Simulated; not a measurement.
# Sensitivity of the G0W0 gap of WO3 (P6/mmm)

A base run on WO3 (P6/mmm), then changed inputs.

Main program and level: unnamed code; G0W0 on LDA, plane waves, PAW.

**1. Starting point**

The structure is hexagonal, space group P6/mmm (No. 191). The conventional cell has a = 7.298 Å, b = 7.298 Å, c = 3.899 Å, α = 90.00°, β = 90.00°, γ = 120.00°. W has 6 O at 1.89 to 1.95 Å nearest. Nearest to O lie 2 W at 1.95 Å. Nearest to O lie 2 W at 1.89 Å. Farther neighbours and most contacts between anions are not listed.

Coordinates:

```cif
data_structure
_symmetry_space_group_name_H-M 'P6/mmm'
_symmetry_Int_Tables_number 191
_cell_length_a 7.2980
_cell_length_b 7.2980
_cell_length_c 3.8990
_cell_angle_alpha 90.000
_cell_angle_beta 90.000
_cell_angle_gamma 120.000
_cell_volume 179.84
loop_
_atom_site_label
_atom_site_type_symbol
_atom_site_symmetry_multiplicity
_atom_site_Wyckoff_symbol
_atom_site_fract_x
_atom_site_fract_y
_atom_site_fract_z
_atom_site_occupancy
W1 W 3 f 0.50000 0.00000 0.00000 1
O1 O 3 g 0.50000 0.00000 0.50000 1
O2 O 6 l 0.21200 0.42400 0.00000 1
```

The cell and positions come from the Crystallography Open Database and are kept as given unless a step says otherwise. Spin-orbit coupling is left out unless a step names it. The default PAW set here is soft_2. Its files were made with PBE.

**2. The base run: 3×3×4 mesh, 162 empty bands, screening to 54 eV**

Now the one-shot GW correction: screening in the RPA, then the self-energy of the levels asked for.

input.yaml

```yaml
crystal:
  lattice:
    - [7.298, 0.0, 0.0]
    - [-3.649, 6.3202533968, 0.0]
    - [0.0, 0.0, 3.899]
  atoms:
    - { symbol: W, position: [0.5, 0.0, 0.0] }
    - { symbol: W, position: [0.5, 0.5, 0.0] }
    - { symbol: W, position: [0.0, 0.5, 0.0] }
    - { symbol: O, position: [0.5, 0.0, 0.5] }
    - { symbol: O, position: [0.5, 0.5, 0.5] }
    - { symbol: O, position: [0.0, 0.5, 0.5] }
    - { symbol: O, position: [0.212, 0.424, 0.0] }
    - { symbol: O, position: [0.788, 0.212, 0.0] }
    - { symbol: O, position: [0.576, 0.788, 0.0] }
    - { symbol: O, position: [0.788, 0.576, 0.0] }
    - { symbol: O, position: [0.212, 0.788, 0.0] }
    - { symbol: O, position: [0.424, 0.212, 0.0] }
kpoints:
  mp_grid: { grid: [3, 3, 4] }
hamiltonian:
  xc: lda
scf:
  occupations: { method: fixed }
gw:
  n_empty_bands: 162
  ecut_chi: 54
  qp_bands: [v4, c4]
  qp_kpoints: band_edges
  screening: { model: contour_deformation }
```

On the command line:

```bash
> dft run input.yaml --threads 3 --pin off --max-ram 92160MiB --backend cuda --events-out ev --progress --plain --runs-dir out --devices 1 --max-vram 13GiB
```

Numbers of over 12 decimals in the logs are rounded to 6 here.

Output:

```text
GPUs: using 1 of 1 available (devices: 1).
Engine: dft, x86_64-unknown-linux-gnu
Pseudopotentials: kind: paw
Pseudopotential: W, paw, valence charge 14, recommended cutoff 420 eV (normal), W.paw
Pseudopotential: O, paw, valence charge 6, recommended cutoff 420 eV (normal), O.paw
Functional definition: SPW92
  exchange = slater_x
  correlation = pw_c
device memory: the entry about to start is reckoned to put 3.2 GiB on a device that reports 51.7 GiB free (of which the cap on the GPU budget leaves the run 13.0 GiB)
GPU FFT provider: cuFFT
GPU libraries: cuBLAS 13.8.2, cuFFT 12.4.0, cuSOLVER 12.3.4
Crystal: 12 atoms, lattice volume = 179.842 Å³
Basis set: ecut = 420 eV, 3493 PW (Γ)
Bands: 60, of which v1, the nominal top of the filled ones, is band 48 counted from 1 (47 counted from 0)
Symmetry: 24 space group operations
Space group: P6/mmm (ITA 191), of the structure as read, at distance tolerance 5.6e-5 Å
k-points: 9 of 36
Non-local potential: W, projectors of the file, l = 0: 3, l = 1: 2, l = 2: 2, l = 3: 1
Non-local potential: O, projectors of the file, l = 0: 2, l = 1: 2, l = 2: 1
PAW form: soft (Blöchl's): semilocal exchange-correlation on the pseudo side does not see the compensation charge
PAW frozen core: W, regenerated for the run's functional, and the local potential with it (the file was generated under x = pbe(κ = 0.804, μ = 0.219515), c = pbe(β = 0.066725))
PAW frozen core: O, regenerated for the run's functional, and the local potential with it (the file was generated under x = pbe(κ = 0.804, μ = 0.219515), c = pbe(β = 0.066725))
PAW one-centre angular grid: W, 590 points (default); XC on 64 Gauss nodes
PAW one-centre angular grid: O, 110 points (default); XC on 64 Gauss nodes
Initial density: superposition of atomic densities (neutral atoms: chi_scale 0, normalization atom), corrected by the library's trained network
Initial wavefunctions: pseudopotential atomic-orbital guess
GPU buffer pool allocated for 67500 grid points (all kernels)
GPU transforms: local potential and band sums: pruned to the plane-wave sphere, on 50×50×27
Functional: x = slater, c = lda
SCF iter   1: F=—  HF=-35389.625902 eV  |F-HF|=—  |Δ(HF+E_count)|=         —  Δρ=1.92e-2  dr2=6.55e-1  ethr=1.77e-3  ⟨swp⟩=4.6  Hψ=1904  notcnv=0  defer=76
preconditioner: auto → Resta (q_TF=auto, 2.457 Å⁻¹)  ε∞=5.6  [insulator: Δε(μ)=0.172 eV  Ē_g=10.976 eV  n_scr=44 (ndim 8)  ℏωp=23.5 eV  f_vac=0.258  ε∞_Penn≈5.6  vacuum switching on, ρ_ref=8.7e-3 e/Å³]
SCF iter   2: F=—  HF=-35389.510705 eV  |F-HF|=—  |Δ(HF+E_count)|=   1.15e-1  Δρ=8.17e-3  dr2=9.84e-2  ethr=6.82e-4  ⟨swp⟩=2.0  Hψ=898  notcnv=0  defer=77
SCF iter   3: F=—  HF=-35389.490819 eV  |F-HF|=—  |Δ(HF+E_count)|=   1.99e-2  Δρ=2.22e-3  dr2=5.93e-3  ethr=1.02e-4  ⟨swp⟩=2.0  Hψ=786  notcnv=0  defer=84
[...]
E_band       = -1188.363067
  E_kinetic    = 2897.619434
  E_local      = -10065.552061  (includes V_loc(G=0)·N_el)
  E_nonlocal   = 457.154754
  E_hartree    = 3888.633762
  E_xc         = -1434.962258
  E_vxc        = -1539.081272  (∫ρ·V_xc dr)
  E_paw        = -26248.721022  (= ΣΔE_a)
  E_vpaw       = -715.792967  (= ΣTr[D̂ρ^β])
  E_aug_tail   = 0.022456  (compensation charges beyond the density's cutoff)
  E_ewald      = -4885.406227
  E_core_change = 1.721752  (= ΣΔE_core)
  E_smearing   = -0.000000  (= −TS)
  E_closure    = -0.000000  (closes the sum)
  Σ components = -35389.489410   (vs F -35389.489410, Δ=0.00e0)
--- Band table (eV; the first three rows and the last of 9) ---
  k-point 0: bands = [... 44 lower, 3.5494, 3.7067, 3.7507, 3.7507, 5.1227, 5.2414, 5.2414, 6.9968, ... 8 higher]
  k-point 1: bands = [... 44 lower, 3.3205, 3.9752, 4.0420, 4.0420, 7.0113, 7.0127, 7.0127, 7.0812, ... 8 higher]
  k-point 2: bands = [... 44 lower, 3.3301, 4.5570, 4.6341, 4.6341, 7.0254, 7.0254, 8.3539, 8.4029, ... 8 higher]
  k-point 8: bands = [... 44 lower, 3.7917, 4.3265, 4.4161, 4.4161, 7.0764, 8.5815, 8.5815, 8.5980, ... 8 higher]
--- G₀W₀: contour deformation, 8 samples at zero and on the imaginary axis and 1 off it, 36 q-points, 162 empty bands' worth ---
  eigenvalues of the whole cell's RPA ε∞ on this k-mesh (on a slab, of 1 + 4πα/V) = 8.6590, 8.6590, 15.9828; static W/v taken at q = 0 is 0.085283
  gw.qp_kpoints: band_edges: 7 of 9 stored k-points solved, in 1 pass; an edge of the gap read off the rows below is read off those points alone
    valence top: of the k-points left out ik 1 came nearest to being solved in a further pass, in band 47 (counted from 1, as in the quasiparticle table): it holds the edge there only if its correction is more favourable than any solved in that band by at least 0.592 eV; those differ by 0.084 eV
    conduction bottom: of the k-points left out ik 1 came nearest to being solved in a further pass, in band 50 (counted from 1, as in the quasiparticle table): it holds the edge there only if its correction is more favourable than any solved in that band by at least 1.879 eV; those differ by 0.095 eV
    ik  band        ε_KS         Σx   Σc(E_QP)       V_xc       Z   E_QP_lin       E_QP  E_QP is
     0    45      3.5494   -26.2911     4.7464   -21.8486  0.6962     3.8505     3.8533  root
     0    46      3.7067   -25.5067     4.9518   -20.8029  0.6730     3.9522     3.9547  root
     0    47      3.7507   -25.6592     4.9344   -20.9809  0.6765     4.0043     4.0067  root
     0    48      3.7507   -25.6592     4.9344   -20.9809  0.6765     4.0043     4.0067  root
     0    49      5.1227   -15.4874    -3.8311   -20.4688  0.7583     6.3279     6.2730  root
     0    50      5.2414   -15.5870    -3.9168   -20.6714  0.7570     6.4673     6.4090  root
     0    51      5.2414   -15.5870    -3.9168   -20.6714  0.7570     6.4673     6.4090  root
     0    52      6.9968   -17.4359    -3.7948   -22.4590  0.7336     8.3022     8.2252  root
[...]
8    49      7.0764   -16.4449    -3.9969   -21.6459  0.7348     8.3540     8.2806  root
     8    50      8.5815   -16.9779    -4.6803   -22.8567  0.6907     9.8725     9.7801  root
     8    51      8.5815   -16.9779    -4.6803   -22.8567  0.6907     9.8725     9.7801  root
     8    52      8.5980   -16.9806    -4.8536   -23.0672  0.6956     9.9289     9.8309  root
[key lines of the parts left out:]
SCF converged after 8 iterations
Free energy (F): -35389.489410 eV
Fermi energy:    4.634056 eV
```

Run time: 18 s. Hardware: 1 × NVIDIA H100 80GB HBM3 (shared by 6 runs) with 3 threads of AMD EPYC 7R13 (Zen 3), shared host; peak memory 1.2 GiB.

In the SCF lines HF is the Harris–Foulkes energy and dr2 the Hartree energy of the density residual, in eV; the loop may stop once dr2 is under the threshold and the program's other checks hold. Hψ counts applications of the Hamiltonian.

This step gave:

| Quantity | Value |
| --- | --- |
| bands summed | 210 |
| RPA ε∞ on this mesh (eigenvalues) | 8.659, 8.659, 15.98 |
| plane waves in the screening matrix | 155 |
| q-points in the mesh | 36 |
| G0W0 gap on the mesh | 1.328 eV |
| k of the valence top | 0, 0, -0.5 |
| k of the conduction bottom | 0, 0, 0 |
| starting gap on the mesh | 0.4886 eV |
| Z at the valence top | 0.6840 |
| Z at the conduction bottom | 0.7583 |
| least direct G0W0 gap on the computed points | 2.266 eV |

The gap on the mesh goes from 0.49 eV to 1.33 eV, a correction of +0.84 eV. Between the two edge states, bare exchange in place of the xc potential would open the gap by 9.71 eV, and correlation takes back 8.87 eV.

**3. Variant: static remainder**

This step: G0W0 on LDA, plane waves, norm-conserving pseudopotentials.

input.yaml, as its differences from that of step 2:

```diff
@@ -22,2 +22,3 @@
   xc: lda
+  pseudopotentials: { kind: nc }
 scf:
@@ -25,4 +26,4 @@
 gw:
-  n_empty_bands: 162
-  ecut_chi: 54
+  n_empty_bands: 189
+  ecut_chi: 100
   qp_bands: [v4, c4]
@@ -30 +31,2 @@
   screening: { model: contour_deformation }
+  static_remainder: true
```

Output:

```text
Warning: gw takes pair_densities: pseudo, which can misplace gaps by tens of per cent, since gw.static_remainder lacks the terms of the atoms
GPUs: using 1 of 1 available (devices: 1).
[...]
GPU FFT provider: cuFFT
GPU libraries: cuBLAS 13.8.2, cuFFT 12.4.0, cuSOLVER 12.3.4
Crystal: 12 atoms, lattice volume = 179.842 Å³
Basis set: ecut = 1142.878222 eV, 15783 PW (Γ)
Bands: 60, of which v1, the nominal top of the filled ones, is band 48 counted from 1 (47 counted from 0)
[... 1 set-up line as in the run before ...]
[...]
k-points: 9 of 36
[...]
GPU buffer pool allocated for 295245 grid points (all kernels)
[...]
SCF iter   1: F=—  HF=-10253.249434 eV  |F-HF|=—  |Δ(HF+E_count)|=         —  Δρ=1.22e-1  dr2=2.60e1  ethr=3.10e-3  ⟨swp⟩=4.4  Hψ=1998  notcnv=0  defer=78
[...]
SCF iter  10: F=-10246.917166 eV  HF=-10246.917166 eV  |F-HF|=5.04e-8  |Δ(HF+E_count)|=   6.10e-6  Δρ=6.45e-6  dr2=5.36e-8  ethr=1.04e-10  ⟨swp⟩=13.2  Hψ=2662  notcnv=0
SCF 1 converged in 10 iterations: F = -10246.917166 eV  dr2 = 5.36e-8
[...]
NSCF: frozen V_eff on 9 k-points
[...]
G₀W₀ screening: q 1/9
[... further progress lines ...]
[...]
SCF converged after 10 iterations
Free energy (F): -10246.917166 eV
[...]
Internal energy: -10246.917166 eV  (E = F + TS)
E sigma→0 (E₀):  -10246.917166 eV
Fermi energy:    4.592700 eV
[...]
--- Band table (eV; the first three rows and the last of 9) ---
  k-point 0: bands = [... 44 lower, 3.4918, 3.6638, 3.7062, 3.7062, 5.0972, 5.2166, 5.2166, 6.9660, ... 8 higher]
  k-point 1: bands = [... 44 lower, 3.2659, 3.9376, 4.0047, 4.0047, 6.9800, 6.9820, 6.9820, 7.0503, ... 8 higher]
  k-point 2: bands = [... 44 lower, 3.2757, 4.5159, 4.5927, 4.5927, 6.9949, 6.9949, 8.3217, 8.3712, ... 8 higher]
  k-point 8: bands = [... 44 lower, 3.7531, 4.2866, 4.3753, 4.3753, 7.0457, 8.5521, 8.5521, 8.5667, ... 8 higher]
[...]
static-remainder magnitude (band-truncation diagnostic): 1.3973 eV
  bands read: the sum over 237 bands ends inside a degenerate multiplet in 1 slot, whose members it reads at an even weight; the widest, k=6: bands 237 to 238 (counted from 1) at 1/2 each
[...]
0    45      3.4918   -25.1636     4.3964   -20.3473  0.6905     3.0647     3.0720  root
     0    46      3.6638   -24.5652     4.6784   -19.5276  0.6661     3.2993     3.3047  root
     0    47      3.7062   -24.6820     4.6551   -19.6627  0.6696     3.3366     3.3421  root
     0    48      3.7062   -24.6820     4.6551   -19.6627  0.6696     3.3366     3.3421  root
     0    49      5.0972   -11.5325    -4.3611   -16.5329  0.7540     5.7480     5.7366  root
     0    50      5.2166   -11.5638    -4.4556   -16.6664  0.7527     5.8756     5.8636  root
     0    51      5.2166   -11.5638    -4.4556   -16.6664  0.7527     5.8756     5.8636  root
     0    52      6.9660   -13.6474    -4.2996   -18.5749  0.7281     7.6067     7.5939  root
[...]
8    49      7.0457   -12.7725    -4.4990   -17.8887  0.7297     7.6756     7.6629  root
     8    50      8.5521   -13.1849    -5.1751   -18.9246  0.6841     9.1315     9.1168  root
     8    51      8.5521   -13.1849    -5.1751   -18.9246  0.6841     9.1315     9.1168  root
     8    52      8.5667   -12.9798    -5.3440   -18.9333  0.6901     9.1936     9.1762  root
```

Wall time 25 s (1 × NVIDIA H100 80GB HBM3 (shared by 6 runs) with 3 threads); peak memory 2 GiB; 27 s of CPU time.

Against the base:

```
              setting         base          variant
                files  default PAW  norm-conserving
          empty bands          162              189
screening cutoff (eV)           54              100
     static remainder            -             true
```

```
                                    quantity  variant   base
                    starting gap on the mesh    0.505  0.489
                        G0W0 gap on the mesh    1.502  1.328
least direct G0W0 gap on the computed points    2.395  2.266
                        Z at the valence top    0.677  0.684
                  Z at the conduction bottom    0.754  0.758
```

**4. Summary of results**

```json
{
 "base": "1.33 eV, 18 s",
 "static remainder": "1.50 eV, 25 s"
}
```

In words: Static remainder: the gap moves by +0.17 eV (the plane-wave cutoff goes from 420 to 1142.88 eV); such settings are too crude to quote. The variant differs from the base in files, empty bands, screening cutoff and static remainder together, so the change can't be laid to one of them. This option needs pseudo pair densities, which the log warns can misplace gaps. All runs here use a coarse mesh and modest cutoffs; they test settings and are not final values. The 3×3×4 mesh is coarse for this cell (its supercell is 16 Å along the shortest edge). The RPA ε∞ on it, from the LDA start, is 8.66 and 15.98; such meshes misread the long-range screening, most where the gap is narrow. The many-body steps are scalar-relativistic: spin-orbit coupling is not in them.

[Paths, hosts, dates, memory and timing lines, banners, echoed tables and standing remarks are left out of the program output.]

[Logs are printed without paths, hosts, clocks, repeated set-up lines and the standing remarks that a program may print on its own settings, such as how far it seeks lower states.]

[Runs of the session that timed out or met a known fault of the program may be left out.]

[Cells called generated may have been cut or substituted from an entry of the Crystallography Open Database or the Materials Project.]

[Hosts, paths, dates, database ids (printed as entryN), source tags and the programs' standing remarks are cut or masked in the printed files.]
